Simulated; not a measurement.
# How well the gap of Selenium (P3_121, 3 atoms a cell) can be computed, part 3 of 3

Wanted: the gap of Selenium (P3_121, 3 atoms a cell) by functionals, hybrids and G0W0, carried to the basis limit, with what remains uncertain.

Density functionals, hybrids, G0W0, plane waves, PAW. Known limits of the many-body steps: not at the basis limit; no spin-orbit coupling; coarse k mesh.

So far. Step 13 (G0W0, 6×6×4 mesh, 525 empty bands, screening to 200 eV …): Against the run with 6×6×4 mesh, 244 empty bands, screening to 120 eV, PAW set soft_1 files, the gap moves by +0.006 eV.

In doubt: masses and optical values from hybrid runs of this build are listed as unsure (steps 15, 18), which bears on the screening that GW takes from such a start.

## Step 14: G0W0@PBE, 6×6×2 mesh, 244 empty bands, screening to 120 eV, PAW set soft_1 files

Level of this step: G0W0 on PBE, plane waves, PAW; PAW set soft_1.

Only the mesh changes. It samples the long-range screening, which converges on its own terms. Bands and cutoff differ from the step before, so it is read against an earlier run that matches them.

Input file input.yaml:

```yaml
crystal:
  lattice:
    - [4.3662, 0.0, 0.0]
    - [-2.1831, 3.781240118, 0.0]
    - [0.0, 0.0, 4.9536]
  atoms:
    - { symbol: Se, position: [0.2254, 0.0, 0.3333333333] }
    - { symbol: Se, position: [0.0, 0.2254, 0.6666666667] }
    - { symbol: Se, position: [0.7746, 0.7746, 0.0] }
kpoints:
  mp_grid: { grid: [6, 6, 2] }
hamiltonian:
  xc: pbe
  pseudopotentials: { kind: paw, paw: { folder: soft_1 } }
scf:
  occupations: { method: fixed }
gw:
  n_empty_bands: 244
  ecut_chi: 120
  qp_bands: [v2, c2]
  qp_kpoints: band_edges
  screening: { model: contour_deformation }
```

Launch:

```console
> dft run input.yaml --threads 3 --pin off --max-ram 92160MiB --backend cuda --events-out ev --progress --plain --runs-dir out --devices 1 --max-vram 13GiB
```

Numbers of over 12 decimals in the logs are rounded to 6 here.

The program printed:

```text
GPUs: using 1 of 1 available (devices: 1).
[...]
GPU FFT provider: cuFFT
GPU libraries: cuBLAS 13.8.2, cuFFT 12.4.0, cuSOLVER 12.3.4
Crystal: 3 atoms, lattice volume = 81.782 Å³
Basis set: ecut = 420 eV, 1583 PW (Γ)
Bands: 29, of which v1, the nominal top of the filled ones, is band 24 counted from 1 (23 counted from 0)
Symmetry: 6 space group operations
[...]
k-points: 14 of 72 (time reversal used)
[...]
1    26      7.7320    -9.6256    -3.6199   -13.3606  0.7519     7.8472     7.8470  root
[...]
13    23      6.3020   -17.4472     1.4075   -15.5644  0.7328     5.8217     5.8266  root
    13    24      6.3020   -17.4472     1.4075   -15.5644  0.7328     5.8217     5.8266  root
    13    25      7.5392   -11.2565    -3.5882   -15.0552  0.7399     7.7505     7.7497  root
    13    26      9.2317   -10.6844    -4.2429   -15.1553  0.7072     9.4619     9.4596  root
[key lines of the parts left out:]
SCF converged after 7 iterations
Free energy (F): -16407.157105 eV
Fermi energy:    6.531026 eV
```

It took 12 s on 1 × NVIDIA H100 80GB HBM3 (shared by 6 runs) with 3 threads of AMD EPYC 7R13 (Zen 3), shared host; peak memory 1.3 GiB; 15 s of CPU time.

Numbers from this step:

| Property | Result |
| --- | --- |
| bands summed | 268 |
| RPA ε∞ on this mesh (eigenvalues) | 10.35, 10.35, 16.33 |
| plane waves in the screening matrix | 237 |
| G0W0 gap on the mesh | 1.667 eV |
| k of the valence top | 0, -0.5, -0.5 |
| k of the conduction bottom | 0.3333, 0.3333, -0.5 |
| starting gap on the mesh | 1.008 eV |
| least direct G0W0 gap on the computed points | 1.923 eV |

Against the run with 6×6×4 mesh, 244 empty bands, screening to 120 eV, PAW set soft_1 files, the gap moves by −0.04 eV.

## Step 15: G0W0@HSE06, 6×6×4 mesh, 244 empty bands, screening to 120 eV, PAW set soft_1 files

The same correction from a different start measures what one shot leaves open.

This step: G0W0 on HSE06, plane waves, PAW; PAW set soft_1.

Edit input.yaml of step 14 so:

```diff
@@ -10,5 +10,5 @@
 kpoints:
-  mp_grid: { grid: [6, 6, 2] }
+  mp_grid: { grid: [6, 6, 4] }
 hamiltonian:
-  xc: pbe
+  xc: hse06
   pseudopotentials: { kind: paw, paw: { folder: soft_1 } }
```

The program printed:

```text
GPUs: using 1 of 1 available (devices: 1).
[...]
GPU FFT provider: cuFFT
GPU libraries: cuBLAS 13.8.2, cuFFT 12.4.0, cuSOLVER 12.3.4
Crystal: 3 atoms, lattice volume = 81.782 Å³
Basis set: ecut = 420 eV, 1583 PW (Γ)
Bands: 29, of which v1, the nominal top of the filled ones, is band 24 counted from 1 (23 counted from 0)
Symmetry: 6 space group operations
[...]
k-points: 24 of 144 (time reversal used)
[...]
1    25      8.2823    -9.4829    -3.6713   -13.2382  0.7806     8.3665     8.3663  root
     1    26      8.3522   -10.3366    -3.6840   -14.1456  0.7697     8.4774     8.4772  root
[...]
23    23      5.7812   -17.6049     1.3265   -16.0541  0.7698     5.5562     5.5569  root
    23    24      5.7812   -17.6049     1.3265   -16.0541  0.7698     5.5562     5.5569  root
    23    25      7.8463   -10.9215    -3.5278   -14.5981  0.7782     7.9954     7.9951  root
    23    26      9.6425   -10.3635    -3.9839   -14.4688  0.7552     9.7642     9.7639  root
[key lines of the parts left out:]
Free energy (F): -16411.439940 eV
Fermi energy:    6.067151 eV
```

Wall time 75 s (1 × NVIDIA H100 80GB HBM3 (shared by 6 runs) with 3 threads); peak memory 1.8 GiB; 1.8 min of CPU time.

This step gave:

- bands summed: 268
- RPA ε∞ on this mesh (eigenvalues): 6.141, 6.141, 9.307
- plane waves in the screening matrix: 237
- G0W0 gap on the mesh: 2.152 eV
- k of the valence top: 0, -0.5, -0.5
- k of the conduction bottom: 0.3333, 0.3333, -0.5
- starting gap on the mesh: 1.779 eV
- least direct G0W0 gap on the computed points: 2.438 eV

Against the run with 6×6×4 mesh, 244 empty bands, screening to 120 eV, PAW set soft_1 files on PBE, the gap moves by +0.44 eV, while the start moved by +0.76 eV.

## Step 16: G0W0@PBE, 6×6×4 mesh, 244 empty bands, screening to 120 eV, plasmon pole, PAW set soft_1 files

A plasmon pole stands in for the full frequency dependence of the screening; this run shows what that costs in accuracy.

This step: G0W0 on PBE, plane waves, PAW; PAW set soft_1.

Edit input.yaml of step 15 so:

```diff
@@ -12,3 +12,3 @@
 hamiltonian:
-  xc: hse06
+  xc: pbe
   pseudopotentials: { kind: paw, paw: { folder: soft_1 } }
@@ -21,2 +21,2 @@
   qp_kpoints: band_edges
-  screening: { model: contour_deformation }
+  screening: { model: godby_needs }
```

The program printed:

```text
GPUs: using 1 of 1 available (devices: 1).
[...]
GPU FFT provider: cuFFT
GPU libraries: cuBLAS 13.8.2, cuFFT 12.4.0, cuSOLVER 12.3.4
Crystal: 3 atoms, lattice volume = 81.782 Å³
Basis set: ecut = 420 eV, 1583 PW (Γ)
Bands: 29, of which v1, the nominal top of the filled ones, is band 24 counted from 1 (23 counted from 0)
Symmetry: 6 space group operations
[...]
k-points: 24 of 144 (time reversal used)
[...]
1    26      8.0427   -10.6982    -3.7529   -14.6945  0.7798     8.2865     8.2861  root
[...]
23    23      6.2984   -17.4559     1.4090   -15.5637  0.7770     5.8139     5.8152  root
    23    24      6.2984   -17.4559     1.4090   -15.5637  0.7770     5.8139     5.8152  root
    23    25      7.5497   -11.3279    -3.4849   -15.0623  0.7839     7.7995     7.7992  root
    23    26      9.2295   -10.7515    -4.0825   -15.1531  0.7776     9.5492     9.5486  root
[key lines of the parts left out:]
SCF converged after 7 iterations
Free energy (F): -16407.227624 eV
Fermi energy:    6.527454 eV
```

Wall time 44 s (1 × NVIDIA H100 80GB HBM3 (shared by 6 runs) with 3 threads); peak memory 2.1 GiB.

Numbers from this step:

```
bands summed                                 : 268
plasmon-pole fit frequency                   : 28.45 eV
RPA ε∞ on this mesh (eigenvalues)            : 9.138, 9.138, 13.71
plane waves in the screening matrix          : 237
G0W0 gap on the mesh                         : 1.717 eV
k of the valence top                         : 0, -0.5, -0.5
k of the conduction bottom                   : 0.3333, 0.3333, -0.5
starting gap on the mesh                     : 1.022 eV
least direct G0W0 gap on the computed points : 1.984 eV
```

Against the run with 6×6×4 mesh, 244 empty bands, screening to 120 eV, PAW set soft_1 files, the gap moves by +0.006 eV.

## Step 17: G0W0@PBE, 6×6×4 mesh, 244 empty bands, screening to 120 eV, hard PAW files

Other atomic data (hard PAW) test the pseudisation: the cutoff goes from 420 to 580 eV, with the same valence electrons.

This step: G0W0 on PBE, plane waves, PAW.

Edit input.yaml of step 16 so:

```diff
@@ -13,3 +13,3 @@
   xc: pbe
-  pseudopotentials: { kind: paw, paw: { folder: soft_1 } }
+  pseudopotentials: { kind: paw, source: dft }
 scf:
@@ -21,2 +21,2 @@
   qp_kpoints: band_edges
-  screening: { model: godby_needs }
+  screening: { model: contour_deformation }
```

The program printed:

```text
GPUs: using 1 of 1 available (devices: 1).
[...]
GPU FFT provider: cuFFT
GPU libraries: cuBLAS 13.8.2, cuFFT 12.4.0, cuSOLVER 12.3.4
Crystal: 3 atoms, lattice volume = 81.782 Å³
Basis set: ecut = 580 eV, 2605 PW (Γ)
Bands: 29, of which v1, the nominal top of the filled ones, is band 24 counted from 1 (23 counted from 0)
Symmetry: 6 space group operations
[...]
k-points: 24 of 144 (time reversal used)
[...]
1    26      9.1215   -10.6991    -3.7922   -14.6954  0.7321     9.3265     9.3255  root
[...]
23    23      7.3725   -17.4573     1.3939   -15.5622  0.7333     6.8653     6.8713  root
    23    24      7.3725   -17.4573     1.3939   -15.5622  0.7333     6.8653     6.8713  root
    23    25      8.6310   -11.3242    -3.5179   -15.0593  0.7434     8.8492     8.8482  root
    23    26     10.3063   -10.7580    -4.1592   -15.1586  0.7118    10.5500    10.5477  root
[key lines of the parts left out:]
SCF converged after 7 iterations
Free energy (F): -16407.357375 eV
Fermi energy:    7.601504 eV
```

The job ended after 37 s (1 × NVIDIA H100 80GB HBM3 (shared by 6 runs) with 3 threads; peak memory 1.6 GiB).

This step gave:

| Item | Value |
| --- | --- |
| bands summed | 268 |
| RPA ε∞ on this mesh (eigenvalues) | 9.111, 9.111, 13.68 |
| plane waves in the screening matrix | 237 |
| G0W0 gap on the mesh | 1.718 eV |
| k of the valence top | 0, -0.5, -0.5 |
| k of the conduction bottom | 0.3333, 0.3333, -0.5 |
| starting gap on the mesh | 1.029 eV |
| least direct G0W0 gap on the computed points | 1.977 eV |

Against the run with 6×6×4 mesh, 244 empty bands, screening to 120 eV, PAW set soft_1 files, the gap moves by +0.007 eV.

## Step 18: G0W0@PBE0, 6×6×4 mesh, 244 empty bands, screening to 120 eV, PAW set soft_1 files

This step: G0W0 on PBE0, plane waves, PAW; PAW set soft_1.

Edit input.yaml of step 17 so:

```diff
@@ -12,4 +12,4 @@
 hamiltonian:
-  xc: pbe
-  pseudopotentials: { kind: paw, source: dft }
+  xc: pbe0
+  pseudopotentials: { kind: paw, paw: { folder: soft_1 } }
 scf:
```

The program printed:

```text
GPUs: using 1 of 1 available (devices: 1).
[...]
GPU FFT provider: cuFFT
GPU libraries: cuBLAS 13.8.2, cuFFT 12.4.0, cuSOLVER 12.3.4
Crystal: 3 atoms, lattice volume = 81.782 Å³
Basis set: ecut = 420 eV, 1583 PW (Γ)
Bands: 29, of which v1, the nominal top of the filled ones, is band 24 counted from 1 (23 counted from 0)
Symmetry: 6 space group operations
[...]
k-points: 24 of 144 (time reversal used)
[...]
1    25      8.6244    -9.4349    -3.5732   -12.8569  0.7982     8.4735     8.4731  root
     1    26      8.7124   -10.3056    -3.5813   -13.7663  0.7887     8.5920     8.5918  root
[...]
23    23      5.4439   -17.6350     1.2461   -16.3967  0.7883     5.4517     5.4517  root
    23    24      5.4439   -17.6350     1.2461   -16.3967  0.7883     5.4517     5.4517  root
    23    25      8.1628   -10.8810    -3.4516   -14.2678  0.7963     8.0980     8.0980  root
    23    26     10.0007   -10.3355    -3.8563   -14.0934  0.7778     9.9025     9.9023  root
[key lines of the parts left out:]
Free energy (F): -16411.238771 eV
Fermi energy:    5.735721 eV
```

It took 74 s on 1 × NVIDIA H100 80GB HBM3 (shared by 6 runs) with 3 threads; peak memory 1.8 GiB.

Numbers from this step:

```
bands summed                                 : 268
RPA ε∞ on this mesh (eigenvalues)            : 5.364, 5.364, 8.013
plane waves in the screening matrix          : 237
G0W0 gap on the mesh                         : 2.351 eV
k of the valence top                         : 0, -0.5, -0.5
k of the conduction bottom                   : 0.3333, 0.3333, -0.5
starting gap on the mesh                     : 2.427 eV
least direct G0W0 gap on the computed points : 2.646 eV
```

Against the run with 6×6×4 mesh, 244 empty bands, screening to 120 eV, PAW set soft_1 files on HSE06, the gap moves by +0.20 eV, while the start moved by +0.65 eV.

## Step 19: The ladder

Times are wall times on 1 × NVIDIA H100 80GB HBM3 (shared by 6 runs) with 3 threads of AMD EPYC 7R13 (Zen 3), shared host, good to a factor of about two. G0W0 rows are gaps on the mesh, lowered by the amount that the mesh misses the start's edges, a rough step that assumes the same correction there.

```csv
level,gap (eV),least direct gap (eV),time
PBE,1.02,1.21,8.1 s
LDA,0.92,1.10,5.7 s
PBEsol,0.97,1.15,4.7 s
PBE+SOC,1.01,1.13,11 s
r2SCAN,1.27,1.48,4.3 s
HSE06,1.78,2.01,19 s
PBE0,2.43,2.66,26 s
DDH-PBE0,1.51,1.71,95 s
G0W0@PBE (86 empty bands),1.64,-,22 s
G0W0@PBE (244 empty bands),1.71,-,19 s
G0W0@PBE (525 empty bands),1.72,-,64 s
"G0W0@PBE (244 empty bands, 6×6×2)",1.67,-,12 s
G0W0@HSE06 (244 empty bands),2.15,-,75 s
"G0W0@PBE (244 empty bands, plasmon pole)",1.72,-,44 s
"G0W0@PBE (244 empty bands, hard PAW)",1.72,-,37 s
G0W0@PBE0 (244 empty bands),2.35,-,74 s
```

## Step 20: Adding up the best estimate

```csv
term,eV,running total (eV)
"G0W0 on the mesh, top rung",1.717,1.717
"to the limit, by a line in one over the bands through the two top rungs",+0.006,1.723
"spin-orbit change, from PBE",−0.015,1.708
```

Changes that are not added in, each against a run with equal bands and cutoff:

```csv
change,eV
the coarser 6×6×2 mesh (change of the correction alone),−0.03
start HSE06,+0.44
plasmon pole in place of full frequency,+0.01
hard PAW files,+0.01
start PBE0,+0.64
```

## Step 21: What came out

* PBE gap: 1.02 eV, indirect
* HSE06: 1.78 eV
* PBE0: 2.43 eV
* DDH-PBE0: 1.51 eV
* G0W0, top rung on the mesh: 1.72 eV
* best estimate, G0W0@PBE with spin-orbit change: 1.71 eV
* GW settings of the top rung: 6×6×4 mesh, 525 empty bands, screening to 200 eV, PAW set soft_1 files
* known limits: one-shot GW, static lattice

In words: The best estimate for G0W0@PBE is 1.71 eV, indirect by PBE+SOC, against 1.01 eV at the start (both with spin-orbit coupling). The pair of rungs below gives a limit +0.03 eV away. Of the changes left open the largest, +0.64 eV, comes from starting at PBE0. Among the functionals HSE06 comes nearest: +0.06 eV from the estimate without its spin-orbit term (1.72 eV). That ranking leans on the start chosen for G0W0. The RPA ε∞ on the GW mesh averages 10.7 against 10.9 from perturbation theory, which takes a denser mesh of its own and holds the xc response as well. All runs took 9.5 min, 60 % of it in G0W0. Against experiment, by the best estimate: the gap of 1.71 eV lies +0.03 eV from the measured 1.68 eV (electronic, 78 K, 2023); the gap of 1.71 eV lies −0.24 eV from the measured 1.95 ± 0.04 eV (optical, 2017). An exciton line or allowed optical edge lies below the quasiparticle gap by the binding energy; a forbidden edge can push the onset above it. The calculation has static nuclei and no excitons; a measured gap holds zero-point and thermal motion, which mostly lowers it.

[Paths, hosts, dates, memory and timing lines, banners, echoed tables and standing remarks are left out of the program output.]

[Logs are printed without paths, hosts, clocks, repeated set-up lines and the standing remarks that a program may print on its own settings, such as how far it seeks lower states.]

[Runs of the session that timed out or met a known fault of the program may be left out.]

[Cells called generated may have been cut or substituted from an entry of the Crystallography Open Database or the Materials Project.]

[Hosts, paths, dates, database ids (printed as entryN), source tags and the programs' standing remarks are cut or masked in the printed files.]
